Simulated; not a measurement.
**V_Mg-H in MgS (F-43m): charge-transition levels and formation energies**

Wanted: the transition levels of a complex in MgS (F-43m), from a cell of 54 host atoms with 1 Mg taken out and 1 H put in.

Main program and level: unnamed code; place-levels on PBEsol runs: charge-transition levels and formation energies with image-charge correction and potential alignment at the atomic sites.

Report form: the programs' logs are mostly left out.

### 1. Set-up

The cell holds 54 atoms: 26 Mg, 27 S and 1 H. Cell: a = 11.989 Å, b = 11.989 Å, c = 11.989 Å, α = 60.0°, β = 60.0°, γ = 60.0°. It derives from MgS (space group F-43m). Nearest the centre at fractional (0.333, 0.667, 0.667): H54 at 0.95 Å, S18 at 2.45 Å, S35 at 2.45 Å, S34 at 2.45 Å, S30 at 2.45 Å, Mg23 at 4.00 Å, Mg31 at 4.00 Å, Mg13 at 4.00 Å.

Screening for the image-charge correction: ε∞ = 4.14, ε0 = 6.69, computed on the host (DFPT, PBEsol).

The cell's shortest repeat is 12.0 Å.

### 2. The runs of each charge state

Levels follow from differences of total energies between charge states, each relaxed by itself.

Each atom starts 0.08 Å or so off its site in a random direction: a symmetric start keeps its symmetry, and would miss off-centre moves and Jahn–Teller distortions. Forces are taken at one point at (¼, ¼, ¼). The cell holds 1 electron more than the neutral one, with a uniform background that keeps it neutral on the whole.

One state's input; the others differ in charge, spin, start and seed, and in occupations where the table says so.

Contents of qm1.relax/input.yaml:

```yaml
crystal:
  lattice:
    - [0.0, 8.4772986, 8.4772986]
    - [8.4772986, 0.0, 8.4772986]
    - [8.4772986, 8.4772986, 0.0]
  atoms:
    - { symbol: Mg, position: [0.0, 0.0, 0.0] }
    - { symbol: S, position: [0.08333333, 0.08333333, 0.08333333] }
[... 2 atom lines left out ...]
    - { symbol: Mg, position: [0.0, 0.0, 0.66666667] }
    - { symbol: S, position: [0.08333333, 0.08333333, 0.75] }
[... 6 atom lines left out ...]
    - { symbol: Mg, position: [0.0, 0.66666667, 0.0] }
    - { symbol: S, position: [0.08333333, 0.75, 0.08333333] }
[... 2 atom lines left out ...]
    - { symbol: Mg, position: [0.0, 0.66666667, 0.66666667] }
    - { symbol: S, position: [0.08333333, 0.75, 0.75] }
[... 2 atom lines left out ...]
    - { symbol: Mg, position: [0.33333333, 0.0, 0.33333333] }
    - { symbol: S, position: [0.41666667, 0.08333333, 0.41666667] }
    - { symbol: Mg, position: [0.33333333, 0.0, 0.66666667] }
[... 1 atom line left out ...]
    - { symbol: Mg, position: [0.33333333, 0.33333333, 0.0] }
[... 3 atom lines left out ...]
    - { symbol: Mg, position: [0.33333333, 0.33333333, 0.66666667] }
    - { symbol: S, position: [0.41666667, 0.41666667, 0.75] }
    - { symbol: Mg, position: [0.33333333, 0.66666667, 0.0] }
[... 1 atom line left out ...]
    - { symbol: Mg, position: [0.33333333, 0.66666667, 0.33333333] }
    - { symbol: S, position: [0.41666667, 0.75, 0.41666667] }
    - { symbol: S, position: [0.41666667, 0.75, 0.75] }
[... 10 atom lines left out ...]
    - { symbol: Mg, position: [0.66666667, 0.33333333, 0.66666667] }
[... 3 atom lines left out ...]
    - { symbol: Mg, position: [0.66666667, 0.66666667, 0.33333333] }
[... 1 atom line left out ...]
    - { symbol: Mg, position: [0.66666667, 0.66666667, 0.66666667] }
[... 1 atom line left out ...]
    - { symbol: H, position: [0.365588, 0.569904, 0.698921] }
  host:
    repeats: [3, 3, 3]
    atoms:
      - { symbol: Mg, position: [0.0, 0.0, 0.0] }
      - { symbol: S, position: [0.25, 0.25, 0.25] }
total_charge: -1
basis:
  ecutwfc: 420
  xc_grid: 2
hamiltonian:
  xc: pbesol
kpoints:
  mp_grid: { grid: [1, 1, 1], shift: [0.25, 0.25, 0.25] }
scf:
  occupations: { method: fixed }
  max_iter: 80
output:
  forces: true
  charged_corrections:
    epsilon: 4.14
    static_epsilon: 6.69
    defect_position: [0.333333, 0.666667, 0.666667]
relax:
  f_tol: 0.03
  max_steps: 80
  random_displacement: { amplitude: 0.08, seed: 1767 }
checkpoint:
  write: "../qm1.relax.run"
  compress: false
  write_wavefunctions: true
  write_every: 100000
```

Launch:

```
$ dft run input.yaml --threads 4 --pin off --max-ram 6594MiB --backend cpu --events-out ev --progress --plain --runs-dir out
```

The run of this state that the levels use, under PBEsol:

Contents of qm1.point/input.yaml:

```yaml
crystal:
  checkpoint: "../qm1.relax.run"
  host: checkpoint
total_charge: -1
basis:
  ecutwfc: 420
  xc_grid: 2
hamiltonian:
  xc: pbesol
kpoints:
  mp_grid: { grid: [1, 1, 1], shift: [0.25, 0.25, 0.25] }
scf:
  occupations: { method: fermi_dirac, width: 0.01 }
  max_iter: 80
output:
  forces: true
  eigenvalues: true
  charged_corrections:
    epsilon: 4.14
    static_epsilon: 6.69
    defect_position: [0.333333, 0.666667, 0.666667]
  eigenstates: { localisation: true }
  populations: true
  band_densities: [{ bands: [v1, v1] }, { bands: [c1, c1] }]
  write_density: true
  write_potential: true
  volumetric_format: npy
checkpoint:
  read: "../qm1.relax.run"
  write: "../qm1.point.run"
  compress: false
  write_wavefunctions: false
  write_every: 100000
```

Relaxations under PBEsol at one point at (¼, ¼, ¼); times on 4 threads of Arm Neoverse V2, shared host:

```
charge  moment (μB)  occupations        outcome  steps  largest displacement against the far atoms (Å)     time
    −1            0        fixed      converged      6                                            0.29     55 s
    −1            2        fixed      converged      9                                            0.36  3.7 min
     0            1        fixed      converged      9                                            0.36  4.1 min
    +1            0        fixed  not converged      -                                               -     48 s
    +1            0  fermi-dirac      converged      8                                            0.60  1.8 min
    +1            2        fixed      converged      8                                            0.32    3 min
```

Single points under PBEsol at one point at (¼, ¼, ¼); times on 4 threads of Arm Neoverse V2, shared host:

```
charge  moment (μB)  occupations    outcome  time
    −1            0  fermi-dirac  converged  14 s
    −1            2  fermi-dirac  converged  40 s
     0            1  fermi-dirac  converged  36 s
    +1            0  fermi-dirac  converged  17 s
    +1            2  fermi-dirac  converged  26 s
```

Distances (Å) from the ideal centre to the nearest atoms after relaxation with PBEsol:

```
charge  moment (μB)      1.      2.      3.      4.      5.       6.
    −1            0  H 1.21  S 2.36  S 2.39  S 2.40  S 2.58  Mg 3.89
    −1            2  H 1.23  S 2.21  S 2.58  S 2.58  S 2.62  Mg 3.88
     0            1  H 1.25  S 2.20  S 2.59  S 2.60  S 2.62  Mg 3.87
    +1            0  H 1.23  S 2.27  S 2.58  S 2.71  S 3.04  Mg 3.87
    +1            2  H 1.26  S 2.62  S 2.66  S 2.67  S 2.69  Mg 4.03
```

### 3. Placing the levels, PBEsol

A charged cell interacts with its images and the background, and its potential has another zero than the host's. place-levels removes the first by a point-charge model, screened by the static dielectric constant since the ions have relaxed around the charge, and the second by comparing potentials at atoms far from the defect.

The host is a run of the defect-free crystal in the same cutoffs, grids and k-points, so that basis and sampling errors cancel in part in the differences. The host is run in a cell of 2 atoms on a matching mesh. Its band edges are searched through the zone by a band path, so the gap is smaller than, or equal to, that on the mesh. Chemical potentials are energies per atom of Mg (hcp) and H (H2 molecule), run with the same functional and cutoff.

Contents of levels.point.yaml:

```yaml
host:
  run: host.point.run
states: [qm1.point.run, qm1_M2.point.run, q0_M1.point.run, qp1.point.run, qp1_M2.point.run]
geometry_from:
  qm1.point.run: qm1.relax.run
  qm1_M2.point.run: qm1_M2.relax.run
  q0_M1.point.run: q0_M1.relax.run
  qp1.point.run: qp1.relax_smeared.run
  qp1_M2.point.run: qp1_M2.relax.run
  host.point.run: host.relax.run
chemical_potentials:
  Mg:
    energy: -1912.053531
    dataset: "<sha256 of the dataset>"
  H:
    energy: -15.609288
    dataset: "<sha256 of the dataset>"
```

Launch:

```
$ dft place-levels levels.point.yaml -- --threads 4 --pin off --max-ram 6594MiB
```

Run time: 0.25 s. Hardware: 4 threads of Arm Neoverse V2, shared host.

Under PBEsol the gap is 3.31 eV, (+1/0) 0.12, (0/−1) 0.91 eV.

Levels between the charges placed, in eV above the valence top:

```
        gap (eV)  (+1/0)  (0/−1)
PBEsol      3.31    0.12    0.91
```

Corrections by state:

```
charge  moment (μB)  image terms and alignment (eV)  band filling (eV)  ε used  over the lowest of its charge, as the program ranks them, band filling apart (eV)
    +1          2.0                           0.045                  -    6.69                                                                              0.000
     0          1.0                           0.000                  -       -                                                                              0.000
    −1          0.0                           0.441                  -    6.69                                                                              0.000
    +1          0.0                           0.010                  -    6.69                                                                              0.170
    −1          2.0                           0.375                  -    6.69                                                                              2.950
```

From the program's caveats on the states, each cut to its opening words:

- charge +1 (2 μB), −1, +1, −1 (2 μB): how wide its charge is, is not read beside other atoms or cores, and a band state would take no correction
- charge +1 (2 μB): its alignment with the host at atomic sites is doubtful: the mean over the far sites moves by -0.1485 eV from their farther parts to their nearer, more than [...]
- charge +1 (2 μB): flagged: stability check not made
- charge −1: its alignment with the host at atomic sites is doubtful: the mean over the far sites moves by +0.0556 eV from their farther parts to their nearer, more than [...]
- charge +1: its alignment with the host at atomic sites is doubtful: the mean over the far sites moves by -0.1910 eV from their farther parts to their nearer, more than [...]
- charge −1 (2 μB): its alignment with the host at atomic sites is doubtful: the mean over the far sites moves by -0.0853 eV from their farther parts to their nearer, more than [...]
- charge −1 (2 μB): its moments are held at its close (magnetization.spin_locking), by a field of 1.555 eV a Bohr magneton, and its energy and levels are of the state that this [...]

Chemical potentials of the elements' reference phases, run alike. Formation energy by charge state (elemental references; gap 3.31 eV):

```
charge  at valence top (eV)  at conduction bottom (eV)  correction included (eV)
    +1                 4.43                       7.74                      0.05
     0                 4.55                       4.55                      0.00
    −1                 5.46                       2.15                      0.44
```

```csv
Fermi level (eV),lowest formation energy (eV)
0.00,4.43
0.30,4.55
0.60,4.55
0.90,4.55
1.20,4.26
1.50,3.96
1.80,3.65
2.11,3.35
2.41,3.05
2.71,2.75
3.01,2.45
3.31,2.15
```

### 4. Placing the levels, r2SCAN

r2SCAN on the same structure is run to see how far the result rests on the functional, though not on the errors that semilocal functionals share.

qm1.r2scan/input.yaml, as its differences from qm1.point/input.yaml of step 2:

```diff
@@ -5,6 +5,6 @@
 basis:
-  ecutwfc: 420
+  ecutwfc: 500
   xc_grid: 2
 hamiltonian:
-  xc: pbesol
+  xc: r2scan
 kpoints:
@@ -27,5 +27,5 @@
   volumetric_format: npy
+  elf: true
 checkpoint:
-  read: "../qm1.relax.run"
-  write: "../qm1.point.run"
+  write: "../qm1.r2scan.run"
   compress: false
```

Run time: 37 s. Hardware: 4 threads; peak memory 2.6 GiB.

Contents of levels.r2scan.yaml:

```yaml
host:
  run: host.r2scan.run
states: [qm1.r2scan.run, qm1_M2.r2scan.run, q0_M1.r2scan.run, qp1.r2scan.run, qp1_M2.r2scan.run]
geometry_from:
  qm1.r2scan.run: qm1.relax.run
  qm1_M2.r2scan.run: qm1_M2.relax.run
  q0_M1.r2scan.run: q0_M1.relax.run
  qp1.r2scan.run: qp1.relax_smeared.run
  qp1_M2.r2scan.run: qp1_M2.relax.run
  host.r2scan.run: host.relax.run
chemical_potentials:
  Mg:
    energy: -1926.408907
    dataset: "<sha256 of the dataset>"
  H:
    energy: -15.945667
    dataset: "<sha256 of the dataset>"
```

Launch:

```
$ dft place-levels levels.r2scan.yaml -- --threads 4 --pin off --max-ram 6594MiB
```

It took 0.27 s on 4 threads.

Under r2SCAN the gap is 4.16 eV, (+1/0) 0.30, (0/−1) 1.05 eV; the stage before (PBEsol) gave a gap of 3.31 eV and levels within 0.18 eV of these.

### 5. Another choice

The levels are placed again with one choice changed, to see how much they rest on it.

levels.try0.yaml is levels.point.yaml with these lines changed:

```diff
+epsilon: 5.51
+static_epsilon: 8.9
```

Launch:

```
$ dft place-levels levels.try0.yaml -- --threads 4 --pin off --max-ram 6594MiB
```

Run time: 0.26 s. Hardware: 4 threads of Arm Neoverse V2, shared host.

The change: dielectric constants a third too high.

Levels in eV above the valence top; the changed ones are not the defect's:

```
           gap (eV)  (+1/0)  (0/−1)
  changed      3.31    0.16    0.86
as set up      3.31    0.12    0.91
```

The largest shift is 0.05 eV.

### 6. Side by side

Levels between neighbouring charges, in eV above each run's own valence top:

```
                                        gap (eV)  (+1/0)  (0/−1)  CPU time a state at this stage (restarts are quicker than cold starts)
                     PBEsol, (¼, ¼, ¼)      3.31    0.12    0.91                                                                 1.7 min
r2SCAN on PBEsol structures, (¼, ¼, ¼)      4.16    0.30    1.05                                                                   6 min
```

### 7. What came out

```
gap of the host                                                             : 3.31 eV (PBEsol)
level (plus 1/0)                                                            : 0.12 eV above the valence top
level (0/minus 1)                                                           : 0.91 eV above the valence top
lowest of the charges placed, just above the valence top (0.02 eV)          : +1
lowest of the charges placed, just below the conduction bottom (0.02 eV)    : −1
lowest formation energy at mid-gap of the charges run, elemental references : 3.80 eV
```

In words: Of the charges placed (−1, 0 and +1), the lowest changes at 0.12 eV (+1/0) and 0.91 eV (0/−1) above the valence top, in a gap of 3.31 eV. (+1/0) lies 0.12 eV from a band edge, less than the doubt on such levels. Charges above +1 and below −1 were not placed, so these runs say nothing of levels that involve them. States placed: +1 at 2 μB and 0 μB; 0 at 1 μB; −1 at 0 μB and 2 μB. Other spin states or structures, where not listed, weren't placed. H is taken at its element; compounds, which aren't counted here, bound the chemical potentials and would shift these formation energies. At these k-points the host's energy lies 0.024 eV an atom over its dense-mesh value, so formation energies, which change the electron count of bands, can be off by tenths of an eV. The program doubts the alignment of potentials for at least one state, a sign that the cell is small. Limits: one k-point off the zone centre stands for the whole zone; PBEsol makes the gap too small and tends to spread out bound carriers.

[Logs are printed without paths, hosts, clocks, repeated set-up lines and the standing remarks that a program may print on its own settings, such as how far it seeks lower states.]

[Hosts, paths, dates, database ids (printed as entryN), source tags and the programs' standing remarks are cut or masked in the printed files.]

[Where a table of states has a column of steps, it counts the stored structures, which are thinned; the runs took as many ionic steps or more.]

[A defect's name tells the site on which it was built; relaxed atoms can leave that site.]

[For some hosts the program warned that the k-mesh of the response run may be too coarse for force constants and the static dielectric constant; such warnings are not shown here.]
